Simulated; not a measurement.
# ZnO (P6_3mc): V_Zn, q = +1, part 2 of 2

One charge state (+1) of a vacancy in ZnO (P6_3mc), run in a cell of 32 host atoms with 1 Zn taken out.

Plane-wave PAW DFT, r2SCAN; relaxation and single points of a defect supercell at fixed charge in a uniform background.

So far: Starting point; Relaxing the atoms, r2SCAN.

### Step 3. Levels and charges at this geometry

Level of this step: plane-wave PAW DFT, r2SCAN; single point of a charged defect supercell on the structure relaxed with r2SCAN; PAW set soft_1.

Defect states can disperse in a cell of this size, so the energy is taken again at a 2×2×2 shifted mesh, on the relaxed structure. This run also reports how far each state near the gap is spread, and the spin density at the nuclei.

The sampling is now a 2×2×2 shifted mesh.

Input file qp1_M1.point/input.yaml:

```yaml
crystal:
  checkpoint: "../qp1_M1.relax.run"
  host: checkpoint
total_charge: 1
basis:
  ecutwfc: 500
  xc_grid: 2
hamiltonian:
  xc: r2scan
  pseudopotentials: { kind: paw, paw: { folder: soft_1 } }
kpoints:
  mp_grid: { grid: [2, 2, 2], shift: [0.5, 0.5, 0.5] }
magnetization:
  spin_polarized: true
  initial_magnetization: 1
  spin_locking: { lock_magnetization: hard }
scf:
  occupations: { method: fermi_dirac, width: 0.01 }
  max_iter: 60
output:
  forces: true
  eigenvalues: true
  charged_corrections:
    epsilon: [5.3, 5.3, 5.34]
    static_epsilon: [10.07, 10.07, 10.93]
    defect_position: [0.666667, 0.333333, 0.500209]
  eigenstates: { localisation: true }
  populations: true
  efg: {}
checkpoint:
  read: "../qp1_M1.relax.run"
  write: "../qp1_M1.point.run"
  compress: false
  write_wavefunctions: false
  write_every: 100000
```

The run is started by

```bash
$ dft run input.yaml --threads 4 --pin off --max-ram 7536MiB --backend cpu --events-out ev --progress --plain --runs-dir out
```

Numbers of over 12 decimals in the logs are rounded to 6 here.

Log:

```text
[...]
crystal.checkpoint: the structure is that of <dir>, a `relax` run, at its step 6: its result, under r2scan at a charge of 1 e; 31 atoms read, 0 with a starting moment; crystal.structure_sha256 for this input is
[...]
Crystal: 31 atoms, lattice volume = 377.888 Å³
Basis set: ecut = 500 eV, 9573 PW (Γ), exchange–correlation on 96×96×160 points (8 copies of the dense FFT grid, shifted against one another)
Bands: 169, of which v1, the nominal top of the filled ones, is band 138 counted from 1 (137 counted from 0)
Symmetry: 1 space group operations
[...]
k-points: 4 of 8 (time reversal used)
[...]
Stability of the state it starts from, as read at its close in the collinear treatment: not read, because the mixer in use, unlike msr1, does not test its closes by its own steps (another_mixer); its run was given moments
Starting moments: Σ|m| = 1 μB on 31 of 31 sites; this step starts from the density that it was given
[...]
SCF iter  17: F=-58993.189850 eV  HF=-58993.189850 eV  |F-HF|=3.98e-8  |Δ(HF+E_count)|=   6.97e-8  Δρ=2.41e-6 (↑2.21e-6 ↓2.41e-6)  dr2=8.04e-8  dr2_τ=4.96e-10  dr2_m=1.98e-9  M=1.000 μB ∫|m|=3.072 μB  ethr=3.64e-11  ⟨swp⟩=8.8  Hψ=6085  notcnv=0
SCF 1 converged in 17 iterations: F = -58993.189850 eV  dr2 = 8.04e-8
[...]
this state was not tested for a lower state beside it, because the mixer in use, unlike msr1, does not test its closes by its own steps (another_mixer; see scf.mixing.algorithm and scf.lower_state_search)
SCF converged after 17 iterations
Magnetization: 1.0000 μB (138.0000 up, 137.0000 down)
Absolute magnetization: 3.0860 μB (∫|ρ↑−ρ↓|, with the PAW one-centre terms)
[...]
Per-site moments (μB) at R_I (Å): [(0.019764, 0.804909), (-0.016683, 0.807273), (0.491280, 0.795412), [... 28 left out ...]
Free energy (F): -58993.189850 eV
[...]
Internal energy: -58993.186811 eV  (E = F + TS)
E sigma→0 (E₀):  -58993.188330 eV
Entropy (-TS):   -0.003040 eV (-0.098 meV/atom)
Fermi energy:    6.028001 (↑ 6.028001, ↓ 6.009015) eV
[...]
--- Forces (eV/Å), atoms counted from 1 ---
  atom   1  Zn    -0.02464975     0.02385480     0.08048637
  atom   2  Zn    -0.00735461    -0.15084304     0.01722608
  atom   3  O      0.03917969     0.00165581    -0.03586160
  [... 1 atom left out ...]
  atom   5  Zn     0.28920246     0.19421269    -0.06731240
  atom   6  Zn     0.05159520    -0.08425051     0.01689366
  [... 12 atoms left out ...]
  atom  19  O      0.00230728    -0.02565621    -0.07065444
  [... 1 atom left out ...]
  atom  21  Zn    -0.35310892     0.17989577    -0.07451711
  [... 1 atom left out ...]
  atom  23  O     -0.04050487     0.05869899     0.10928629
  atom  24  Zn    -0.05114101     0.01326751     0.09466395
  [... 1 atom left out ...]
  atom  26  O      0.05333538     0.02497365     0.01272145
  [... 1 atom left out ...]
  atom  28  Zn    -0.05429644    -0.38786146    -0.14440484
  [... 3 atoms left out ...]
  max |Σ_I F_I| component: 7.62e-3 eV/Å
--- PAW observables at the nuclei: V_zz in 10²¹ V/m², potentials from the cell's mean, atoms counted from 1 ---
  atom   1  Zn V_zz =    +0.908976   η = 0.5801   by run symmetry: allowed
            electrostatic potential = -3944.790141 V   contact ρ = 169865.667749 e/Å³   contact ρ_s (e/Å³): all electrons -0.405864, valence -0.371660
  [... 2 lines on atoms farther from the defect left out ...]
  atom   3  O  V_zz =    +9.005654   η = 0.3291   by run symmetry: allowed
[...]
atom   5  Zn V_zz =    +2.065431   η = 0.5111   by run symmetry: allowed
[...]
atom   6  Zn V_zz =    +3.433924   η = 0.2025   by run symmetry: allowed
[...]
atom  19  O  V_zz =    +8.933062   η = 0.3207   by run symmetry: allowed
[...]
atom  21  Zn V_zz =    +2.016061   η = 0.9645   by run symmetry: allowed
[...]
atom  23  O  V_zz =    +2.540168   η = 0.3153   by run symmetry: allowed
[...]
atom  24  Zn V_zz =    +0.749768   η = 0.9927   by run symmetry: allowed
[...]
atom  26  O  V_zz =    +9.762185   η = 0.2544   by run symmetry: allowed
[...]
atom  28  Zn V_zz =    +1.699850   η = 0.5409   by run symmetry: allowed
[...]
F Makov-Payne    = n/a  (the rows are of the electrons' constant alone; dft place-levels tells what screens the charge)
[...]
--- Band table (eV; the first three rows and the last of 8) ---
[...]
[... further k-points left out ...]
--- Löwdin populations: 31 sites ---
  site symbol       q [e]    m [muB]
     0     Zn     10.4796     0.0087
     1     Zn     10.4969    -0.0085
     2      O      6.9921     0.5734
  [... 1 atom left out ...]
     4     Zn     10.4727    -0.0194
     5     Zn     10.4520     0.0199
  [... 12 atoms left out ...]
    18      O      6.9954     0.5629
  [... 1 atom left out ...]
    20     Zn     10.4743    -0.0166
  [... 1 atom left out ...]
    22      O      7.1404    -0.2638
    23     Zn     10.4794     0.0089
  [... 1 atom left out ...]
    25      O      6.9800     0.5903
  [... 1 atom left out ...]
    27     Zn     10.4732    -0.0190
  [... 3 atoms left out ...]
  spilling = 0.008619 (of n_electrons = 275.000000)
```

The job ended after 55 s (4 threads of AMD EPYC 7B13 (Zen 3), shared host; peak memory 2.2 GiB; 3.5 min of CPU time).

In the SCF lines HF is the Harris–Foulkes energy and dr2 the Hartree energy of the density residual, in eV; the loop may stop once dr2 is under the threshold and the program's other checks hold. Hψ counts applications of the Hamiltonian.

Under r2SCAN at a 2×2×2 shifted mesh the largest force component on this structure is 0.39 eV/Å, so it isn't at rest in these settings.

States next to the filling edge at the first k-point, on the run's own zero (eigenstates.tsv). The participation number counts the atoms that a state is spread over, of 31; bands count from 0.

| spin | band | energy (eV) | occupation | participation | largest share on | share |
| --- | --- | --- | --- | --- | --- | --- |
| down | 131 | 5.379 | 1.00 | 22.0 | O27 | 0.10 |
| down | 132 | 5.436 | 1.00 | 21.5 | O23 | 0.11 |
| down | 133 | 5.471 | 1.00 | 14.9 | O23 | 0.19 |
| down | 134 | 5.505 | 1.00 | 23.2 | O4 | 0.09 |
| down | 135 | 5.706 | 1.00 | 23.8 | O30 | 0.07 |
| down | 136 | 5.750 | 1.00 | 25.4 | O3 | 0.07 |
| down | 137 | 6.090 | 0.00 | 4.7 | O26 | 0.33 |
| down | 138 | 6.380 | 0.00 | 4.2 | O19 | 0.39 |
| down | 139 | 9.934 | 0.00 | 29.9 | O15 | 0.04 |
| down | 140 | 10.851 | 0.00 | 29.3 | O11 | 0.05 |
| down | 141 | 11.350 | 0.00 | 26.7 | Zn25 | 0.05 |
| up | 133 | 5.361 | 1.00 | 22.6 | O27 | 0.09 |
| up | 134 | 5.462 | 1.00 | 22.2 | O23 | 0.08 |
| up | 135 | 5.499 | 1.00 | 19.6 | O23 | 0.11 |
| up | 136 | 5.676 | 1.00 | 20.6 | O23 | 0.11 |
| up | 137 | 5.780 | 1.00 | 18.9 | O23 | 0.12 |
| up | 138 | 6.006 | 0.90 | 3.8 | O23 | 0.49 |
| up | 139 | 9.920 | 0.00 | 30.1 | O20 | 0.04 |
| up | 140 | 10.832 | 0.00 | 29.5 | O11 | 0.05 |
| up | 141 | 11.328 | 0.00 | 27.2 | O8 | 0.05 |
| up | 142 | 11.466 | 0.00 | 23.1 | Zn10 | 0.07 |
| up | 143 | 11.905 | 0.00 | 27.1 | Zn6 | 0.05 |

Valence electrons by atom (Löwdin), nearest atoms first, with the excess over far atoms of the same element, which can also hold differences between inequivalent host sites (the log counts sites from 0):

| atom | distance from the centre (Å) | electrons | excess |
| --- | --- | --- | --- |
| O23 | 2.14 | 7.140 | -0.137 |
| O19 | 2.16 | 6.995 | -0.282 |
| O26 | 2.18 | 6.980 | -0.297 |
| O3 | 2.20 | 6.992 | -0.285 |
| Zn5 | 3.18 | 10.473 | -0.025 |
| Zn21 | 3.20 | 10.474 | -0.024 |
| Zn28 | 3.20 | 10.473 | -0.025 |
| Zn1 | 3.22 | 10.480 | -0.019 |

The largest moments in the atoms' spheres: O26 0.50, O3 0.49, O19 0.48, O23 -0.22, O16 -0.06, O7 -0.06 μB.

From the caveats of place-levels on the r2SCAN run of this state at a 2×2×2 shifted mesh, each cut to its opening words:

- charge +1 (1 μB): it parts from the run at its places by a charge that spreads by about 1.1 Å along one vector (1 Å or more is wide), by its potential at epsilon [5.3, 5.3, [...]
- charge +1 (1 μB): a band-filling correction moves a carrier to the host's band edge, which changes its energy by -0.184 eV
- charge +1 (1 μB): the host's ions (past the first shell or, of a walk that freed a part, those that it held) aren't shown at rest: they stand up to 0.066 Å off their sites, 0.37 [...]
- charge +1 (1 μB): its displacements don't fall off away from the defect: farther atoms stand 0.02 Å off the host's places
- charge +1 (1 μB): flagged: stability check not made

### Step 4. What came out

- charge: +1
- total moment: 1.00 μB, locked in the input
- energy gained in the first finished relaxation of this state as set up: 0.77 eV, from the randomly displaced start
- largest displacement from the ideal sites: 0.23 Å
- atoms nearest to the centre: O 2.14, O 2.16, O 2.18, O 2.20, Zn 3.18, Zn 3.20, Zn 3.20, Zn 3.22, Zn 3.22, Zn 3.22, Zn 3.22, Zn 3.23, Zn 3.23, O 3.24 Å
- states at the filling edge: filled in part
- largest moment in an atom's sphere: 0.50 μB on O26; 2 others come within a tenth of that

What this shows: At charge +1 the cell relaxes by 0.77 eV from its start (a figure that depends in part on that start) in its first finished relaxation; after the last one (r2SCAN) atoms stand up to 0.23 Å from the ideal sites. place-levels (r2SCAN) holds charge +1 at 1 μB, and puts (+1/0) at -0.09 eV (with band filling) above the valence top, with a gap of 1.23 eV. The energy fell by 0.771 eV from the randomly displaced start; against the sites as typed, O3 ends farthest off, by 0.23 Å, once the mean shift is taken out. Against a neutral run at the same places, place-levels reads the difference in charge as wide (1.12 Å where it is widest against the cell, wide from 0.97 Å); the carrier so read can be that of either run. Under r2SCAN at a 2×2×2 shifted mesh, some levels at the filling edge are filled in part, under a smearing of 0.01 eV. Under r2SCAN at a 2×2×2 shifted mesh, the place-levels run that reads this state adds a band-filling term of -0.18 eV, which it does where it finds carriers beyond a band edge of the host. Keep in mind: the images are only 6.5 Å apart; r2SCAN makes the gap too small and tends to spread out bound carriers; force components of up to 0.39 eV/Å remain in a run at the final settings.

[Logs are printed without paths, hosts, clocks, repeated set-up lines and the standing remarks that a program may print on its own settings, such as how far it seeks lower states.]

[Hosts, paths, dates, database ids (printed as entryN), source tags and the programs' standing remarks are cut or masked in the printed files.]

[A defect's name tells the site on which it was built; relaxed atoms can leave that site.]

[For some hosts the program warned that the k-mesh of the response run may be too coarse for force constants and the static dielectric constant; such warnings are not shown here.]
